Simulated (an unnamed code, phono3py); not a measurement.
## KBr (Fm-3m): lattice thermal conductivity

How well does the lattice of KBr conduct heat?

Experimental results on record:
- thermal conductivity 3.4 W/m/K near room temperature (given in “Combining the AFLOW GIBBS and Elastic Libraries to efficiently and robustly screen thermo-mechanical properties of solids”, 2017, arXiv:1611.05714)
- thermal conductivity 3.4 W/m/K near room temperature (given in “Predicting the lattice thermal conductivity of solids by solving the Boltzmann transport equation: AFLOW - AAPL an automated, accurate and efficient framework”, 2017, arXiv:1611.05481)

Calculated with the unnamed code; DFT LDA, scalar-relativistic, plane waves, PAW.

## Step 1: The starting structure

Symmetry: Fm-3m, No. 225, cubic system. Conventional cell: a = 6.600 Å, b = 6.600 Å, c = 6.600 Å, α = 90.00°, β = 90.00°, γ = 90.00°. Nearest to K lie 6 Br at 3.30 Å. Br has 6 K at 3.30 Å nearest. Farther neighbours and most contacts between anions are not listed.

As a file:

```cif
data_structure
_symmetry_space_group_name_H-M 'P 1'
_symmetry_Int_Tables_number 1
_cell_length_a 4.6669
_cell_length_b 4.6669
_cell_length_c 4.6669
_cell_angle_alpha 60.000
_cell_angle_beta 60.000
_cell_angle_gamma 60.000
_cell_volume 71.87
loop_
_atom_site_label
_atom_site_type_symbol
_atom_site_fract_x
_atom_site_fract_y
_atom_site_fract_z
_atom_site_occupancy
K1 K 0.00000 0.00000 0.00000 1
Br2 Br 0.50000 0.50000 0.50000 1
```

## Step 2: Probe on a coarse mesh

A cheap single point shows whether the cell is a metal or an insulator and how far it is from rest; that sets the k-mesh and the occupations of what follows.

Input file input.yaml:

```yaml
crystal:
  lattice:
    - [0.0, 3.3, 3.3]
    - [3.3, 0.0, 3.3]
    - [3.3, 3.3, 0.0]
  atoms:
    - { symbol: K, position: [0.0, 0.0, 0.0] }
    - { symbol: Br, position: [0.5, 0.5, 0.5] }
kpoints:
  mp_grid: { grid: [6, 6, 6] }
hamiltonian:
  xc: lda
scf:
  occupations: { method: gaussian, width: 0.1 }
output:
  forces: true
  stress: true
  eigenvalues: true
```

Command:

```console
dft run input.yaml --threads 16 --pin off --max-ram 30720MiB --backend cpu --events-out ev --progress --plain --runs-dir out
```

Numbers of over 12 decimals in the logs are rounded to 6 here.

The program printed:

```text
Engine: dft, aarch64-unknown-linux-gnu
Pseudopotentials: kind: paw
Pseudopotential: K, paw, valence charge 9, recommended cutoff 420 eV (normal), K.paw
Pseudopotential: Br, paw, valence charge 7, recommended cutoff 420 eV (normal), Br.paw
Functional definition: SPW92
  exchange = slater_x
  correlation = pw_c
Crystal: 2 atoms, lattice volume = 71.874 Å³
Basis set: ecut = 420 eV, 1411 PW (Γ)
Bands: 12, of which v1, the nominal top of the filled ones, is band 8 counted from 1 (7 counted from 0)
Symmetry: 48 space group operations
Space group: Fm-3m (ITA 225), of the structure as read, at distance tolerance 4.2e-5 Å
k-points: 16 of 216
Non-local potential: K, projectors of the file, l = 0: 3, l = 1: 2, l = 2: 2
Non-local potential: Br, projectors of the file, l = 0: 2, l = 1: 2, l = 2: 2
PAW form: soft (Blöchl's): semilocal exchange-correlation on the pseudo side does not see the compensation charge
PAW frozen core: K, regenerated for the run's functional, and the local potential with it (the file was generated under x = pbe(κ = 0.804, μ = 0.219515), c = pbe(β = 0.066725))
PAW frozen core: Br, regenerated for the run's functional, and the local potential with it (the file was generated under x = pbe(κ = 0.804, μ = 0.219515), c = pbe(β = 0.066725))
PAW one-centre angular grid: K, 110 points (default); XC on 64 Gauss nodes
PAW one-centre angular grid: Br, 110 points (default); XC on 64 Gauss nodes
Initial density: superposition of atomic densities (neutral atoms: chi_scale 0, normalization atom), corrected by the library's trained network
Initial wavefunctions: pseudopotential atomic-orbital guess
Functional: x = slater, c = lda
SCF iter   1: F=—  HF=-4193.600113 eV  |F-HF|=—  |Δ(HF+E_count)|=         —  Δρ=4.66e-3  dr2=9.52e-3  ethr=1.77e-3  ⟨swp⟩=6.1  Hψ=1232  notcnv=0
preconditioner: auto → none  [insulator: Δε(μ)=3.992 eV  Ē_g=14.429 eV  σ=0.100 eV  W_gap=1.00  n_scr=14 (ndim 8)  ℏωp=16.4 eV  f_vac=0.056  D(μ)=0.00/eV (n_scr^D=0)  ε∞_Penn≈2.3]
SCF iter   2: F=—  HF=-4193.597278 eV  |F-HF|=—  |Δ(HF+E_count)|=   2.84e-3  Δρ=2.27e-3  dr2=1.78e-3  ethr=5.95e-5  ⟨swp⟩=1.9  Hψ=379  notcnv=0
SCF iter   3: F=—  HF=-4193.596833 eV  |F-HF|=—  |Δ(HF+E_count)|=   4.45e-4  Δρ=1.62e-4  dr2=1.24e-5  ethr=1.11e-5  ⟨swp⟩=1.0  Hψ=192  notcnv=0
SCF iter   4: F=—  HF=-4193.596835 eV  |F-HF|=—  |Δ(HF+E_count)|=   1.97e-6  Δρ=2.99e-5  dr2=4.67e-7  ethr=7.77e-8  ⟨swp⟩=2.0  Hψ=320  notcnv=0
iter 5 did not close the SCF: its close was put off for the readings that it lacked (scf_convergence_deferred on its scf_iter line)
SCF iter   5: F=-4193.596834 eV  HF=-4193.596834 eV  |F-HF|=1.13e-8  |Δ(HF+E_count)|=   1.77e-7  Δρ=1.44e-5  dr2=3.96e-8  ethr=2.92e-9  ⟨swp⟩=2.0  Hψ=292  notcnv=0
SCF iter   6: F=-4193.596834 eV  HF=-4193.596834 eV  |F-HF|=6.24e-9  |Δ(HF+E_count)|=   2.71e-9  Δρ=3.21e-6  dr2=8.42e-9  ethr=2.48e-10  ⟨swp⟩=3.7  Hψ=857  notcnv=0
SCF 1 converged in 6 iterations: F = -4193.596834 eV  dr2 = 8.42e-9
  greatest PAW one-centre occupation: 0.985 electrons in one spin orbital (limit 2), on the K atom at site 0 (counted from 0), in its partial waves of l = 0
SCF converged after 6 iterations
Free energy (F): -4193.596834 eV
Harris-Foulkes:  -4193.596834 eV  (|F-HF|=6.24e-9)
Internal energy: -4193.596834 eV  (E = F + TS)
E sigma→0 (E₀):  -4193.596834 eV
Fermi energy:    2.803775 eV
--- Per-component energies (eV) ---
  E_band       = -136.998588
  E_kinetic    = 387.767640
  E_local      = -841.624506  (includes V_loc(G=0)·N_el)
  E_nonlocal   = 87.034363
  E_hartree    = 270.620786
  E_xc         = -394.594866
  E_vxc        = -268.879609  (∫ρ·V_xc dr)
  E_paw        = -2903.278413  (= ΣΔE_a)
  E_vpaw       = -42.539569  (= ΣTr[D̂ρ^β])
  E_aug_tail   = -0.000004  (compensation charges beyond the density's cutoff)
  E_ewald      = -799.985846
  E_core_change = 0.464011  (= ΣΔE_core)
  E_smearing   = -0.000000  (= −TS)
  E_closure    = -0.000000  (closes the sum)
  Σ components = -4193.596834   (vs F -4193.596834, Δ=0.00e0)
--- Forces (eV/Å), atoms counted from 1 ---
  atom   1  K     -0.00000000     0.00000000    -0.00000000
  atom   2  Br     0.00000000     0.00000000     0.00000000
  max |Σ_I F_I| component: 2.37e-30 eV/Å
--- Stress (GPa, compression-positive) ---
       -1.644176      -0.000000       0.000000
        0.000000      -1.644176       0.000000
        0.000000       0.000000      -1.644176
  P = ⅓ Tr σ = -1.6442 GPa (-16.442 kbar)
--- Band table (eV; the first three rows and the last of 16) ---
  k-point 0: bands = [... 4 lower, -10.3458, 0.7872, 0.7872, 0.7872, 4.8176, 8.1438, 8.1438, 8.1438]
  k-point 1: bands = [... 4 lower, -10.2866, 0.3909, 0.6935, 0.6935, 5.4988, 7.9821, 8.4701, 8.4701]
  k-point 2: bands = [... 4 lower, -10.1768, -0.2120, 0.5184, 0.5184, 6.6294, 8.2109, 9.3400, 9.3400]
  k-point 15: bands = [... 4 lower, -10.2924, 0.0441, 0.2848, 0.3161, 7.0919, 8.3912, 8.7809, 9.7667]
```

Wall time 0.44 s (16 threads of Arm Neoverse N1, shared host); peak memory 0.35 GiB; 2.4 s of CPU time.

In the SCF lines HF is the Harris–Foulkes energy and dr2 the Hartree energy of the density residual, in eV; the loop may stop once dr2 is under the threshold and the program's other checks hold. Hψ counts applications of the Hamiltonian.

This step gave:

- pressure: -1.644 GPa
- gap on the k-mesh: 4.030 eV
- volume per atom: 35.94 Å³

The start is under -1.6 GPa at this level and looks like an insulator or semiconductor on this mesh.

## Step 3: Relaxation

The vibrations must be taken about the equilibrium of this functional, not about the starting cell, so the structure is relaxed.

input.yaml, the sections that differ from step 2:

```yaml
scf:
  occupations: { method: gaussian, width: 0.02 }
output:
  forces: true
  stress: true
  eigenvalues: true
  write_density: true
  write_potential: true
  elf: true
  volumetric_format: npy
relax:
  adjacent_minimum: "off"
  f_tol: 0.005
  max_steps: 80
  cell: { stress_tol: 0.05 }
# crystal, kpoints, hamiltonian: as in step 2
```

The program printed:

```text
[...]
Crystal: 2 atoms, lattice volume = 71.874 Å³
Basis set: ecut = 420 eV, 1411 PW (Γ)
Bands: 12, of which v1, the nominal top of the filled ones, is band 8 counted from 1 (7 counted from 0)
Symmetry: 48 space group operations
[...]
k-points: 16 of 216
[...]
SCF iter   1: F=—  HF=-4193.600107 eV  |F-HF|=—  |Δ(HF+E_count)|=         —  Δρ=4.66e-3  dr2=9.51e-3  ethr=1.77e-3  ⟨swp⟩=6.8  Hψ=1335  notcnv=0
[...]
SCF iter   6: F=-4193.596834 eV  HF=-4193.596834 eV  |F-HF|=6.54e-9  |Δ(HF+E_count)|=   2.76e-9  Δρ=3.18e-6  dr2=8.72e-9  ethr=2.44e-10  ⟨swp⟩=6.0  Hψ=1117  notcnv=0
SCF 1 converged in 6 iterations: F = -4193.596834 eV  dr2 = 8.72e-9
[...]
relax step   1: F+E_penalty+E_count = -4193.59683445 eV  Δ(F+E_penalty+E_count) = +0.000e0 eV  max|allowed force component| = 7.396e-30 eV/Å  Δτ_max = 0.0000 Å  P = -1.644 GPa  Ω = 71.874 Å³  (6 SCF iters, dr2 threshold 1.00e-7 eV, accepted)
Crystal: 2 atoms, lattice volume = 68.326 Å³
Basis set: ecut = 420 eV, 1363 PW (Γ)
[...]
iter 1 solved again at ethr=9.46e-6 eV; its pass at ethr=3.10e-3 eV (dr2=1.51e-3 eV) is discarded
[...]
SCF iter   5: F=-4193.626539 eV  HF=-4193.626539 eV  |F-HF|=6.74e-9  |Δ(HF+E_count)|=   2.39e-8  Δρ=6.11e-6  dr2=1.44e-8  ethr=1.25e-9  ⟨swp⟩=10.1  Hψ=1472  notcnv=0
SCF 2 converged in 5 iterations: F = -4193.626539 eV  dr2 = 1.44e-8
relax step   2: F+E_penalty+E_count = -4193.62653926 eV  Δ(F+E_penalty+E_count) = -2.970e-2 eV  max|allowed force component| = 8.842e-30 eV/Å  Δτ_max = 0.0000 Å  P = -0.972 GPa  Ω = 68.326 Å³  energy of the carried Pulay correction = +3.248e-4 eV  (5 SCF iters, dr2 threshold 2.00e-7 eV, accepted)
Crystal: 2 atoms, lattice volume = 63.781 Å³
Basis set: ecut = 420 eV, 1243 PW (Γ)
[...]
SCF iter   5: F=-4193.637892 eV  HF=-4193.637892 eV  |F-HF|=8.96e-9  |Δ(HF+E_count)|=   8.03e-8  Δρ=7.81e-6  dr2=2.01e-8  ethr=1.25e-9  ⟨swp⟩=10.6  Hψ=1483  notcnv=0
SCF 3 converged in 5 iterations: F = -4193.637892 eV  dr2 = 2.01e-8
relax step   3: F+E_penalty+E_count = -4193.63789235 eV  Δ(F+E_penalty+E_count) = -1.135e-2 eV  max|allowed force component| = 5.801e-30 eV/Å  Δτ_max = 0.0000 Å  P = +0.291 GPa  Ω = 63.781 Å³  energy of the carried Pulay correction = +7.657e-4 eV  (5 SCF iters, dr2 threshold 2.00e-7 eV, accepted)
[...]
relax step   4: F+E_penalty+E_count = -4193.63858129 eV  Δ(F+E_penalty+E_count) = -6.889e-4 eV  max|allowed force component| = 1.433e-29 eV/Å  Δτ_max = 0.0000 Å  P = -0.032 GPa  Ω = 64.775 Å³  energy of the carried Pulay correction = +6.668e-4 eV  (4 SCF iters, dr2 threshold 2.00e-7 eV, accepted)
[...]
SCF iter   6: F=-4193.637932 eV  HF=-4193.637932 eV  |F-HF|=9.09e-13  |Δ(HF+E_count)|=  1.00e-11  Δρ=4.61e-8  dr2=4.57e-13  ethr=1.00e-12  ⟨swp⟩=5.8  Hψ=767  notcnv=0
SCF 5 converged in 6 iterations: F = -4193.637932 eV  dr2 = 4.57e-13
relax step   5: F+E_penalty+E_count = -4193.63793232 eV  Δ(F+E_penalty+E_count) = +6.490e-4 eV  max|allowed force component| = 1.775e-29 eV/Å  Δτ_max = 0.0000 Å  P = -0.033 GPa  Ω = 64.775 Å³  stress off target by 3.34e-2 GPa  SCF on the basis re-selected at this cell (its energy is not comparable with the rows above)  (6 SCF iters)
basis re-selected at this cell: Δ(F+E_penalty+E_count) = +6.490e-4 eV, ΔP = -0.001 GPa vs the last step (what re-selecting the basis moved, of the pressure what is left beyond the Pulay correction that the steps carried, after the strain that the cell walked since its last selection, with what the two solves' SCF thresholds leave and, on support functions, any second-order correction that the steps lacked; it is no m [...]
SCF converged after 6 iterations
Free energy (F): -4193.637932 eV
[...]
Internal energy: -4193.637932 eV  (E = F + TS)
E sigma→0 (E₀):  -4193.637932 eV
Fermi energy:    3.700478 eV
[...]
--- Stress (GPa, compression-positive) ---
       -0.033351      -0.000000      -0.000000
       -0.000000      -0.033351      -0.000000
       -0.000000      -0.000000      -0.033351
  P = ⅓ Tr σ = -0.0334 GPa (-0.334 kbar)
--- Band table (eV; the first three rows and the last of 16) ---
  k-point 0: bands = [... 4 lower, -9.4063, 1.5424, 1.5424, 1.5424, 5.8585, 8.8947, 8.8947, 8.8947]
  k-point 1: bands = [... 4 lower, -9.3290, 1.0707, 1.4203, 1.4203, 6.6073, 8.7611, 9.2565, 9.2565]
  k-point 2: bands = [... 4 lower, -9.1847, 0.3593, 1.1956, 1.1956, 7.6836, 9.2220, 10.2247, 10.2247]
  k-point 15: bands = [... 4 lower, -9.3373, 0.6986, 0.9380, 1.0038, 7.8182, 9.5778, 9.7964, 10.9263]
--- Relaxed structure (4 steps of the walk, 4 accepted, 1 SCFs on fresh bases) ---
  F+E_penalty+E_count = -4193.63793232 eV   max|allowed force component| = 1.775e-29 eV/Å   (the final SCF, on the basis selected at the relaxed cell)
  cell:  # Å, volume = 64.7747 Å³
    - [0, 3.187561, 3.187561]
    - [3.187561, 0, 3.187561]
    - [3.187561, 3.187561, 0]
  atoms:
    - { symbol: K, position: [0, 0, 0] }
    - { symbol: Br, position: [0.500000, 0.500000, 0.500000] }
```

It took 1.8 s on 16 threads; peak memory 0.39 GiB; 13 s of CPU time.

Relaxation path:

| step | energy less that of the first step (eV) | largest force component (eV/Å) | pressure (GPa) | volume (Å³) |
| --- | --- | --- | --- | --- |
| 1 | 0.0000 | 0.0000 | -1.64 | 71.87 |
| 2 | -0.0297 | 0.0000 | -0.97 | 68.33 |
| 3 | -0.0411 | 0.0000 | 0.29 | 63.78 |
| 4 | -0.0417 | 0.0000 | -0.03 | 64.77 |
| 5* | -0.0411 | 0.0000 | -0.03 | 64.77 |

Relaxation steps marked * repeat the geometry before them on a plane-wave basis chosen anew for their cell, so energy and pressure can jump there.

The run keeps the 48 symmetry operations that it works with, so distortions that break them were not tested.

| conventional cell, symmetrised | before | after | change |
| --- | --- | --- | --- |
| a (Å) | 6.600 | 6.375 | -3.4 % |
| b (Å) | 6.600 | 6.375 | -3.4 % |
| c (Å) | 6.600 | 6.375 | -3.4 % |
| volume (Å³/atom) | 35.94 | 32.39 | -9.9 % |

Final coordinates:

```xyz
2
Lattice="0.0000 3.1876 3.1876 3.1876 0.0000 3.1876 3.1876 3.1876 0.0000" Properties=species:S:1:pos:R:3 pbc="T T T"
K     0.0000    0.0000    0.0000
Br    3.1876    3.1876    3.1876
```

Numbers from this step:

```yaml
pressure: -0.03335 GPa
gap_on_the_k_mesh: 4.316 eV
volume_per_atom: 32.39 Å³
```

Valence density in the ac plane of the conventional cell at fractional y = 0.000, with atoms of K and Br within 0.2 Å of it. It is the smooth field of the valence electrons, not physical close to the nuclei.

Ten even steps from '0' (0.0 e/Å³) to '9' (4.2 e/Å³), each cell a mean:
```
962000121122000148
531000012221000024
100000001110000001
000000000000000000
000000000000000000
000000000000000000
210000012210000012
221000036751000122
022000159972000121
122000148962000121
221000024531000012
110000001100000001
000000000000000000
000000000000000000
000000000000000000
210000012210000012
751000122221000036
972000121022000159
```
Columns run along a (6.4 Å), rows up along c (6.4 Å), edges of the conventional cell, whose origin can differ from the input's. Atoms in or near the plane, at fractional coordinates: K at (0.00, 0.00), K at (0.50, 0.50), Br at (0.50, 0.00), Br at (0.00, 0.50).

ELF in the ac plane of the conventional cell at fractional y = 0.000, with atoms of K and Br within 0.2 Å of it. It is the smooth field of the valence electrons, not physical close to the nuclei.

Ten even steps from '_' (0.02) to '@' (0.86), each cell a mean:
```
%%@@@@--..**@@%%::__++@@%%--..**@@@@
@@@@##....**@@@@%%##@@@@%%--__==%%@@
##++::____==%%@@@@@@@@%%**::__..==**
..________..==********++--________..
----::..______........________::----
@@%%##==..____..----::______--**%%%%
@@@@@@##::__::##@@@@%%++____++%%@@@@
==##@@%%--__++@@@@@@@@%%::..**@@@@++
__==@@@@--..##@@%%##@@@@--..**@@##__
__++@@%%--..**@@@@%%@@@@--..**@@%%::
##@@@@%%--__==%%@@@@@@##....**@@@@%%
@@@@%%**::__..==**##++::____==%%@@@@
****++--________....________..==****
....________::--------::..______....
--::______--**%%%%@@%%##==..____..--
@@%%++____++%%@@@@@@@@@@##::__::##@@
@@@@%%::..**@@@@++==##@@%%--__++@@@@
##@@@@--..**@@##____==@@@@--..##@@%%
```
Columns run along a (6.4 Å), rows up along c (6.4 Å), edges of the conventional cell, whose origin can differ from the input's. Atoms in or near the plane, at fractional coordinates: K at (0.00, 0.00), K at (0.50, 0.50), Br at (0.50, 0.00), Br at (0.00, 0.50).

Electrostatic potential energy in the ac plane of the conventional cell at fractional y = 0.000, with atoms of K and Br within 0.2 Å of it. With pseudopotentials it is smooth inside the atoms' cores, unlike the true potential.

Ten even steps from '0' (-67 eV) to '9' (7 eV), each cell a mean:
```
247999830016999853
568999973258999975
889999998899999998
999999999999999999
999999999999999999
999999999999999999
579999987679999986
027999864357999951
005999852236999820
016999853247999830
258999975568999973
899999998889999998
999999999999999999
999999999999999999
999999999999999999
679999986579999987
357999951027999864
236999820005999852
```
Columns run along a (6.4 Å; values clipped at the 3rd and 97th percentile), rows up along c (6.4 Å), edges of the conventional cell, whose origin can differ from the input's. Atoms in or near the plane, at fractional coordinates: K at (0.00, 0.00), K at (0.50, 0.50), Br at (0.50, 0.00), Br at (0.00, 0.50).

The relaxation ends with a pressure of -0.03 GPa.

(Continued in part 2 of 4.)

[Logs are printed without paths, hosts, clocks, repeated set-up lines and the standing remarks that a program may print on its own settings, such as how far it seeks lower states.]

[Hosts, paths, dates, database ids (printed as entryN), source tags and the programs' standing remarks are cut or masked in the printed files.]

[A step with changed settings may run another functional than the one named; its input shows which.]
